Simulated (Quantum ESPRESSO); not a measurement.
# Angle-resolved view of monolayer H-MoTe2, part 4 of 6

Aim: the bands that angle-resolved photoemission would see on monolayer H-MoTe2, and the vacuum level. Spin–orbit coupling is left out of the bands unless a step names it.

What experiments report for this system:
- Band energy, valence band maximum at K minus valence band top at Gamma: 0.615 eV (ARPES (He I, 21.2 eV); pristine exfoliated monolayer, measured at 30-40 K). “Direct Measurement of the Electronic Structure and band gap nature of atomic-layer-thick 2H-MoTe2”, 2020, arxiv:2001.05894.

Quantum ESPRESSO 7.5; DFT, PBEsol, plane waves, ultrasoft GBRV pseudopotentials, scalar-relativistic (the session's first sound run).

So far, gap on the k-mesh (eV): step 2 (the crystal that the slab is cut from) 1.04.

## (6) Bands by layer

The bands are solved at chosen points on the fixed potential, and their plane-wave coefficients give each state's share by layer.

bands.in reads:

```
&control
  calculation = 'bands'
  prefix = 'pes'
  outdir = './tmp'
  pseudo_dir = './pp'
  verbosity = 'high'
/
&system
  ibrav = 0
  nat = 3
  ntyp = 2
  ecutwfc = 40.0
  ecutrho = 200.0
  occupations = 'smearing'
  nbnd = 21
  smearing = 'fd'
  degauss = 0.00147
/
&electrons
  conv_thr = 1.8e-08
  mixing_beta = 0.3
  electron_maxstep = 120
  mixing_mode = 'local-TF'
  diago_full_acc = .true.
/
ATOMIC_SPECIES
Te 127.6000 te_pbesol_v1.uspp.F.UPF
Mo 95.9500 mo_pbesol_v1.uspp.F.UPF
CELL_PARAMETERS angstrom
 3.560232820 0.000000000 0.000000000
 -1.780116410 3.083250630 0.000000000
 0.000000000 0.000000000 18.579975700
ATOMIC_POSITIONS crystal
Te 0.333333330 0.666666670 0.595799510
Mo 0.000000000 0.000000000 0.500000000
Te 0.333333330 0.666666670 0.404200490
K_POINTS crystal
48
 0.33333333 0.33333333 0.00000000 1
 0.31666667 0.31666667 0.00000000 1
 0.30000000 0.30000000 0.00000000 1
 0.28333333 0.28333333 0.00000000 1
 0.26666667 0.26666667 0.00000000 1
 0.25000000 0.25000000 0.00000000 1
 ! [... 40 more points ...]
 0.36666667 0.26666667 0.00000000 1
 0.35000000 0.30000000 0.00000000 1
```

The run is started by

```sh
$ OMP_NUM_THREADS=1 mpirun -n 4 pw.x -nk 4 -in bands.in > bands.out
```

The program printed:

```text
[banner, memory and clock lines left out]
Program PWSCF v.7.5 starts

          URL

     Atomic positions and unit cell read from directory:
     ./tmp/pes.save/

     Message from routine setup:
     using ibrav=0 with symmetry is DISCOURAGED, use correct ibrav instead

     G-vector sticks info

     bravais-lattice index     =            0
     lattice parameter (alat)  =       6.7279  a.u.
     unit-cell volume          =    1376.3503 (a.u.)^3
     number of atoms/cell      =            3
     number of atomic types    =            2
     number of electrons       =        26.00
     number of Kohn-Sham states=           21
     kinetic-energy cutoff     =      40.0000  Ry
     charge density cutoff     =     200.0000  Ry
     Exchange-correlation= SLA  PW   PSX  PSC
                           (   1   4  10   8   0   0   0)

     celldm(1)=   6.727865  celldm(2)=   0.000000  celldm(3)=   0.000000
     celldm(4)=   0.000000  celldm(5)=   0.000000  celldm(6)=   0.000000

     crystal axes: (cart. coord. in units of alat)
               a(1) = (   1.000000   0.000000   0.000000 )
               a(2) = (  -0.500000   0.866025   0.000000 )
               a(3) = (   0.000000   0.000000   5.218753 )

     reciprocal axes: (cart. coord. in units 2 pi/alat)
               b(1) = (  1.000000  0.577351 -0.000000 )
               b(2) = (  0.000000  1.154701  0.000000 )
               b(3) = (  0.000000 -0.000000  0.191617 )

     PseudoPot. # 1 for Te read from file:
     ./pp/te_pbesol_v1.uspp.F.UPF
     Pseudo is Ultrasoft + core correction, Zval =  6.0
     Generated by new atomic code, or converted to UPF format
     Using radial grid of  891 points,  5 beta functions with:
                l(1) =   0
                l(2) =   0
                l(3) =   1
                l(4) =   1
                l(5) =   2
     Q(r) pseudized with  6 coefficients,  rinner =    1.800   1.800   1.800
                                                       1.800   1.800

     PseudoPot. # 2 for Mo read from file:
     ./pp/mo_pbesol_v1.uspp.F.UPF
     Pseudo is Ultrasoft + core correction, Zval = 14.0
     Generated by new atomic code, or converted to UPF format
     Using radial grid of  889 points,  6 beta functions with:
                l(1) =   0
                l(2) =   0
                l(3) =   1
                l(4) =   1
                l(5) =   2
                l(6) =   2
     Q(r) pseudized with  6 coefficients,  rinner =    1.000   1.000   1.000
                                                       1.000   1.000

     atomic species   valence    mass     pseudopotential
     Te                6.00   127.60000     Te( 1.00)
     Mo               14.00    95.95000     Mo( 1.00)

     12 Sym. Ops. (no inversion) found

                                    s                        frac. trans.

      isym =  1     identity

 cryst.   s( 1) = (     1          0          0      )
                  (     0          1          0      )
                  (     0          0          1      )

 cart.    s( 1) = (  1.0000000 -0.0000000  0.0000000 )
                  (  0.0000000  1.0000000  0.0000000 )
                  (  0.0000000  0.0000000  1.0000000 )

      isym =  2     180 deg rotation - cart. axis [0,1,0]

 cryst.   s( 2) = (    -1          0          0      )
                  (     1          1          0      )
                  (     0          0         -1      )

 cart.    s( 2) = ( -1.0000000 -0.0000000  0.0000000 )
                  (  0.0000000  1.0000000  0.0000000 )
                  (  0.0000000  0.0000000 -1.0000000 )

      isym =  3     120 deg rotation - cryst. axis [0,0,1]

 cryst.   s( 3) = (     0          1          0      )
                  (    -1         -1          0      )
                  (     0          0          1      )

 cart.    s( 3) = ( -0.5000000 -0.8660258  0.0000000 )
                  (  0.8660250 -0.5000000  0.0000000 )
                  (  0.0000000  0.0000000  1.0000000 )

      isym =  4     120 deg rotation - cryst. axis [0,0,-1]

 cryst.   s( 4) = (    -1         -1          0      )
                  (     1          0          0      )
                  (     0          0          1      )

 cart.    s( 4) = ( -0.5000000  0.8660258  0.0000000 )
                  ( -0.8660250 -0.5000000  0.0000000 )
                  (  0.0000000  0.0000000  1.0000000 )

      isym =  5     180 deg rotation - cryst. axis [1,-1,0]

 cryst.   s( 5) = (     0         -1          0      )
[...]
cart.    s( 5) = (  0.5000000 -0.8660258  0.0000000 )
[...]
isym =  6     180 deg rotation - cryst. axis [2,1,0]

 cryst.   s( 6) = (     1          1          0      )
[...]
cart.    s( 6) = (  0.5000000  0.8660258  0.0000000 )
[...]
isym =  7     inv. 180 deg rotation - cart. axis [0,0,1]

 cryst.   s( 7) = (     1          0          0      )
[...]
cart.    s( 7) = (  1.0000000 -0.0000000  0.0000000 )
[...]
isym =  8     inv. 180 deg rotation - cart. axis [1,0,0]

 cryst.   s( 8) = (    -1          0          0      )
[...]
cart.    s( 8) = ( -1.0000000 -0.0000000  0.0000000 )
[...]
isym =  9     inv.  60 deg rotation - cryst. axis [0,0,1]

 cryst.   s( 9) = (    -1         -1          0      )
[...]
cart.    s( 9) = ( -0.5000000  0.8660258  0.0000000 )
[...]
isym = 10     inv.  60 deg rotation - cryst. axis [0,0,-1]

 cryst.   s(10) = (     0          1          0      )
[...]
cart.    s(10) = ( -0.5000000 -0.8660258  0.0000000 )
[...]
isym = 11     inv. 180 deg rotation - cryst. axis [0,1,0]

 cryst.   s(11) = (     1          1          0      )
                  (     0         -1          0      )
                  (     0          0          1      )

 cart.    s(11) = (  0.5000000  0.8660258  0.0000000 )
                  (  0.8660250 -0.5000000  0.0000000 )
                  (  0.0000000  0.0000000  1.0000000 )

      isym = 12     inv. 180 deg rotation - cryst. axis [1,1,0]

 cryst.   s(12) = (     0         -1          0      )
                  (    -1          0          0      )
                  (     0          0          1      )

 cart.    s(12) = (  0.5000000 -0.8660258  0.0000000 )
                  ( -0.8660250 -0.5000000  0.0000000 )
                  (  0.0000000  0.0000000  1.0000000 )

   Cartesian axes

     site n.     atom                  positions (alat units)
         1        Te     tau(   1) = (  -0.0000000   0.5773500   3.1093305  )
[...]
k(   10) = (   0.1833333   0.3175428   0.0000000), wk =   0.0416667
        k(   11) = (   0.1666667   0.2886753   0.0000000), wk =   0.0416667
        k(   12) = (   0.1500000   0.2598077   0.0000000), wk =   0.0416667
        k(   13) = (   0.1333333   0.2309402   0.0000000), wk =   0.0416667
        k(   14) = (   0.1166667   0.2020727   0.0000000), wk =   0.0416667
        k(   15) = (   0.1000000   0.1732052   0.0000000), wk =   0.0416667
        k(   16) = (   0.0833333   0.1443376   0.0000000), wk =   0.0416667
[...]
cryst. coord.
[...]
k(   41) = (   0.4666667   0.0666667   0.0000000), wk =   0.0416667
        k(   42) = (   0.4500000   0.1000000   0.0000000), wk =   0.0416667
        k(   43) = (   0.4333333   0.1333333   0.0000000), wk =   0.0416667
        k(   44) = (   0.4166667   0.1666667   0.0000000), wk =   0.0416667
        k(   45) = (   0.4000000   0.2000000   0.0000000), wk =   0.0416667
        k(   46) = (   0.3833333   0.2333333   0.0000000), wk =   0.0416667
        k(   47) = (   0.3666667   0.2666667   0.0000000), wk =   0.0416667
        k(   48) = (   0.3500000   0.3000000   0.0000000), wk =   0.0416667

     Dense  grid:    65703 G-vectors     FFT dimensions: (  32,  32, 160)

     Smooth grid:    47187 G-vectors     FFT dimensions: (  27,  27, 144)

     Dynamical RAM for                 wfc:       1.88 MB

     Dynamical RAM for     wfc (w. buffer):       1.88 MB

     Dynamical RAM for           str. fact:       2.01 MB

     Dynamical RAM for           local pot:       0.00 MB

     Dynamical RAM for          nlocal pot:       3.95 MB

     Dynamical RAM for                qrad:       2.27 MB

     Dynamical RAM for          rho,v,vnew:       6.76 MB

     Dynamical RAM for           G-vectors:       4.12 MB

     Dynamical RAM for          h,s,v(r/c):       0.08 MB

     Dynamical RAM for          <psi|beta>:       0.01 MB

     Dynamical RAM for                 psi:       3.77 MB

     Dynamical RAM for                hpsi:       3.77 MB

     Dynamical RAM for                spsi:       3.77 MB

     Dynamical RAM for      wfcinit/wfcrot:       3.78 MB

     Dynamical RAM for           addusdens:      47.87 MB

     The potential is recalculated from file :
     ./tmp/pes.save/charge-density

     negative rho (up, down):  2.321E-03 0.000E+00
     Starting wfcs are   21 randomized atomic wfcs

     Band Structure Calculation
     Davidson diagonalization with overlap

     Computing kpt #:     1  of    12 on this pool

     Computing kpt #:     2  of    12 on this pool

     Computing kpt #:     3  of    12 on this pool

     Computing kpt #:     4  of    12 on this pool

     Computing kpt #:     5  of    12 on this pool

     Computing kpt #:     6  of    12 on this pool

     Computing kpt #:     7  of    12 on this pool

     Computing kpt #:     8  of    12 on this pool

     Computing kpt #:     9  of    12 on this pool

     Computing kpt #:    10  of    12 on this pool

     Computing kpt #:    11  of    12 on this pool

     Computing kpt #:    12  of    12 on this pool

     ethr =  6.92E-11,  avg # of iterations = 52.5

     End of band structure calculation

          k = 0.3333 0.5774 0.0000 (  5895 PWs)   bands (ev):

   -60.1807 -34.3465 -34.3302 -34.3283  -9.9857  -9.7083  -4.0872  -3.9362
    -3.3880  -2.5201  -2.4742  -1.2228   0.4426   1.4736   2.3571   2.9694
     4.5264   5.4630   5.6054   7.8330   8.8376

          k = 0.3167 0.5485 0.0000 (  5885 PWs)   bands (ev):

   -60.1807 -34.3480 -34.3284 -34.3281  -9.9978  -9.7167  -4.0763  -4.0020
    -3.2927  -2.5184  -2.4709  -1.2101   0.4204   1.5009   2.3710   2.9271
     4.5066   5.3847   5.7565   7.7958   8.7177

          k = 0.3000 0.5196 0.0000 (  5885 PWs)   bands (ev):

   -60.1809 -34.3507 -34.3287 -34.3234 -10.0369  -9.7432  -4.1093  -4.0380
    -3.0936  -2.5169  -2.4638  -1.1696   0.3589   1.5762   2.4060   2.8032
     4.4501   5.3751   5.9855   7.7072   8.4177

          k = 0.2833 0.4907 0.0000 (  5893 PWs)   bands (ev):

   -60.1811 -34.3527 -34.3294 -34.3179 -10.1056  -9.7892  -4.1847  -3.9657
    -2.8715  -2.5111  -2.4550  -1.1011   0.2751   1.6799   2.4519   2.6196
     4.3654   5.4633   6.2471   7.5993   8.0609

          k = 0.2667 0.4619 0.0000 (  5893 PWs)   bands (ev):

   -60.1814 -34.3534 -34.3302 -34.3121 -10.2039  -9.8544  -4.2090  -3.8557
    -2.7090  -2.4456  -2.4427  -1.0084   0.1879   1.7885   2.4101   2.4978
     4.2654   5.6258   6.5342   7.4804   7.7086

          k = 0.2500 0.4330 0.0000 (  5877 PWs)   bands (ev):

   -60.1818 -34.3526 -34.3314 -34.3062 -10.3293  -9.9369  -4.1801  -3.7074
    -2.6955  -2.4236  -2.2440  -0.8981   0.1103   1.8788   2.2108   2.5328
     4.1652   5.8412   6.8116   7.3401   7.4107

          k = 0.2333 0.4041 0.0000 (  5875 PWs)   bands (ev):

   -60.1822 -34.3501 -34.3329 -34.3004 -10.4771 -10.0340  -4.1035  -3.5226
    -2.7510  -2.3933  -1.9939  -0.7776   0.0477   1.8991   2.0889   2.5475
     4.0793   6.0873   6.8674   7.1646   7.3598

          k = 0.2167 0.3753 0.0000 (  5859 PWs)   bands (ev):

   -60.1828 -34.3459 -34.3346 -34.2948 -10.6415 -10.1421  -3.9904  -3.3061
    -2.8316  -2.3475  -1.7407  -0.6546  -0.0031   1.8130   2.1003   2.5368
     4.0171   6.2896   6.7215   6.9534   7.3998

          k = 0.2000 0.3464 0.0000 (  5873 PWs)   bands (ev):

[...]
3.9800   6.2044   6.7192   6.8467   7.2189

          k = 0.1833 0.3175 0.0000 (  5877 PWs)   bands (ev):

[...]
3.9613   5.9724   6.4771   6.9236   7.2193

          k = 0.1667 0.2887 0.0000 (  5879 PWs)   bands (ev):

[...]
3.9495   5.7338   6.2384   6.7187   7.5334

          k = 0.1500 0.2598 0.0000 (  5891 PWs)   bands (ev):

[...]
3.9332   5.5096   6.0105   6.5120   7.8436

          k = 0.1333 0.2309 0.0000 (  5875 PWs)   bands (ev):

[...]
3.9042   5.3048   5.7985   6.3215   7.9162

          k = 0.1167 0.2021 0.0000 (  5873 PWs)   bands (ev):

[...]
3.8589   5.1214   5.6058   6.1496   7.7631

          k = 0.1000 0.1732 0.0000 (  5871 PWs)   bands (ev):

[...]
3.7986   4.9602   5.4353   5.9966   7.6183

          k = 0.0833 0.1443 0.0000 (  5867 PWs)   bands (ev):

[...]
3.7283   4.8214   5.2888   5.8618   7.4891

[...]
k = 0.4667 0.3464 0.0000 (  5888 PWs)   bands (ev):

[...]
3.8605   4.4199   6.8343   7.2165   7.2719

          k = 0.4500 0.3753 0.0000 (  5892 PWs)   bands (ev):

[...]
3.9070   4.5214   7.1803   7.4672   7.5034

          k = 0.4333 0.4041 0.0000 (  5884 PWs)   bands (ev):

[...]
4.0106   4.6369   7.2958   7.7342   7.9390

          k = 0.4167 0.4330 0.0000 (  5886 PWs)   bands (ev):

[...]
4.1295   4.7599   7.3848   7.4856   7.9720

          k = 0.4000 0.4619 0.0000 (  5878 PWs)   bands (ev):

   -60.1811 -34.3607 -34.3295 -34.3091 -10.1053  -9.7962  -4.4935  -4.0354
    -2.8552  -2.3397  -2.0514  -1.1251   0.2736   1.7206   2.5709   2.6925
     4.2501   4.8896   7.0055   7.4830   8.1828

          k = 0.3833 0.4907 0.0000 (  5903 PWs)   bands (ev):

   -60.1810 -34.3565 -34.3290 -34.3160 -10.0615  -9.7634  -4.3370  -4.0463
    -2.9184  -2.4049  -2.3298  -1.1549   0.3227   1.6405   2.5356   2.7100
     4.3604   5.0278   6.5478   7.5918   8.3837

          k = 0.3667 0.5196 0.0000 (  5901 PWs)   bands (ev):

   -60.1808 -34.3521 -34.3286 -34.3225 -10.0233  -9.7353  -4.1697  -4.0629
    -3.0840  -2.4720  -2.4474  -1.1867   0.3767   1.5610   2.4312   2.8373
     4.4490   5.1771   6.1364   7.7028   8.5791

          k = 0.3500 0.5485 0.0000 (  5889 PWs)   bands (ev):

   -60.1807 -34.3483 -34.3284 -34.3279  -9.9961  -9.7157  -4.0795  -4.0129
    -3.2874  -2.5136  -2.4687  -1.2123   0.4231   1.4985   2.3741   2.9322
     4.5065   5.3375   5.7970   7.7950   8.7520

     XML data file, pseudopotentials, collected wavefunctions

                                        0.00s GPU  (     562 calls)
```

Elapsed: 23 s, on 4 MPI ranks of Arm Neoverse V2, shared host; 90 s of CPU time.

A(k,E), total over k along the path and E. Zero: valence-band maximum.

Values in eV⁻¹, 12 rows by 16 columns, each cell a mean:
```
0.96 0.99 0.94 0.91 0.88 1.00 2.12 1.43 0.83 0.96 0.98 1.35 2.33 1.97 1.14 0.96
0.86 0.21 0.21 0.23 0.90 3.08 2.85 3.34 1.95 0.74 0.98 1.00 0.64 0.94 0.64 0.87
1.24 2.28 2.34 2.45 2.33 0.61 0.11 0.17 1.49 2.27 1.93 1.73 1.56 1.58 1.74 1.20
1.00 0.64 0.60 0.52 0.13 0.08 0.08 0.08 0.10 0.18 0.26 0.32 0.50 0.46 0.77 1.00
1.00 0.96 0.86 0.56 0.86 1.04 1.05 1.04 0.89 0.31 0.21 0.71 1.02 0.98 0.98 0.99
0.24 0.82 1.23 2.00 2.11 2.21 2.29 2.21 2.54 2.84 2.68 1.94 1.43 1.17 0.41 0.23
0.91 0.47 1.04 1.17 1.91 2.67 2.65 2.76 1.97 1.05 1.14 1.33 1.49 1.36 1.30 0.92
2.06 2.73 2.06 2.09 1.22 0.15 0.09 0.10 0.65 1.75 0.75 0.75 0.89 1.35 2.21 2.06
1.54 1.03 1.49 1.18 0.42 0.08 0.06 0.07 0.16 0.88 1.82 1.23 0.59 0.52 0.56 1.47
1.40 1.16 0.54 0.14 0.63 0.95 0.92 0.94 0.85 0.32 0.54 1.10 1.17 1.40 1.60 1.45
0.05 0.05 0.03 0.03 0.03 0.04 0.06 0.05 0.03 0.03 0.03 0.12 0.56 0.31 0.08 0.05
0.02 0.02 0.02 0.01 0.01 0.01 0.01 0.01 0.01 0.01 0.01 0.02 0.03 0.02 0.02 0.02
```
Columns: k along the path (Å⁻¹) from 0 to 2.78; rows upwards: E (eV) from -7.24 to 4.19.

A(k,E), top over k along the path and E. Zero: valence-band maximum.

Ten even steps from '_' (0.00 eV⁻¹) to '@' (1.62 eV⁻¹), each cell a mean:
```
......______________..::::::..__________....----::::........
______..::::::----::::==##++::::------::::::--====::..______
__________________--##@@##@@%%==..______::::..____::..______
....____________--++==______--++====--::____________::::....
::::--::::--==++++::__________..==----::..__________....::::
______..::::::::__________________..::::::::..______________
____________________________________________________________
____________________________________________________________
____....________................__________..::::::......____
________..--======----::::::----==--::::----::::..__________
____::----........::..........::::--==----::....::--..______
::::..____::....::::--========::__............::::::--::::::
______..::....::::--..________::::______....::::::..::..____
******++--::::--..______________..--..____________..::++****
..----::--++--..__________________..====::::::::::::::::::..
--..__::::....________________________..--..____________..--
++++==--::......::..____________..::..::..::------------==++
____..____________..::::::::::..________..::..____..::--..__
____________________________________________::--::::________
____________________________________________________________
____________________________________________________________
____________________________________________________________
```
Columns: k along the path (Å⁻¹) from 0 to 2.78; rows upwards: E (eV) from -7.24 to 4.19.

A(k,E), middle over k along the path and E. Zero: valence-band maximum.

Ten even steps from '_' (0.00 eV⁻¹) to '@' (1.92 eV⁻¹), each cell a mean:
```
::::::______________________________________----::::..::::::
______..............__..::..____............::::--::..______
__________________..----::----::________......____..________
====::__________::--::______..--::--::..____________::======
::::++**++++++++==..____________--::------::--==++++++--::::
..--==++++==--::__________________..::--++********++++==--..
--::__________________________________________________..::--
....____________________________________________________..::
========::..____......::::::......__________....::--========
______..::--==--::::::--====::::::--==++++==----..__________
______..____..::------::::::--==++==--::::..____....________
....______......::==##@@@@@@%%==..::::..______..__..........
________..__....::==::______::==::______..............______
::::::::......::::______________::::________________....::::
__......::--::..__________________..::::::::::::::--::::..__
..______..__..________________________....________________..
..............::::..__________..::::::::________________....
__________________..::::::::::::__________..________________
____________________________________________________________
____________________________________________________________
____________________________________________________________
____________________________________________________________
```
Columns: k along the path (Å⁻¹) from 0 to 2.78; rows upwards: E (eV) from -7.24 to 4.19.

(Part 4 of 6 ends here.)

[Logs are printed without paths, hosts, clocks, repeated set-up lines and the standing remarks that a program may print on its own settings, such as how far it seeks lower states.]

[Hosts, paths, dates, database ids (printed as entryN), source tags and the programs' standing remarks are cut or masked in the printed files.]

[Maps of the electrostatic potential energy from the unnamed code leave out the sawtooth potential of an applied field or a dipole correction, so their vacuum need not be flat; work functions include it.]
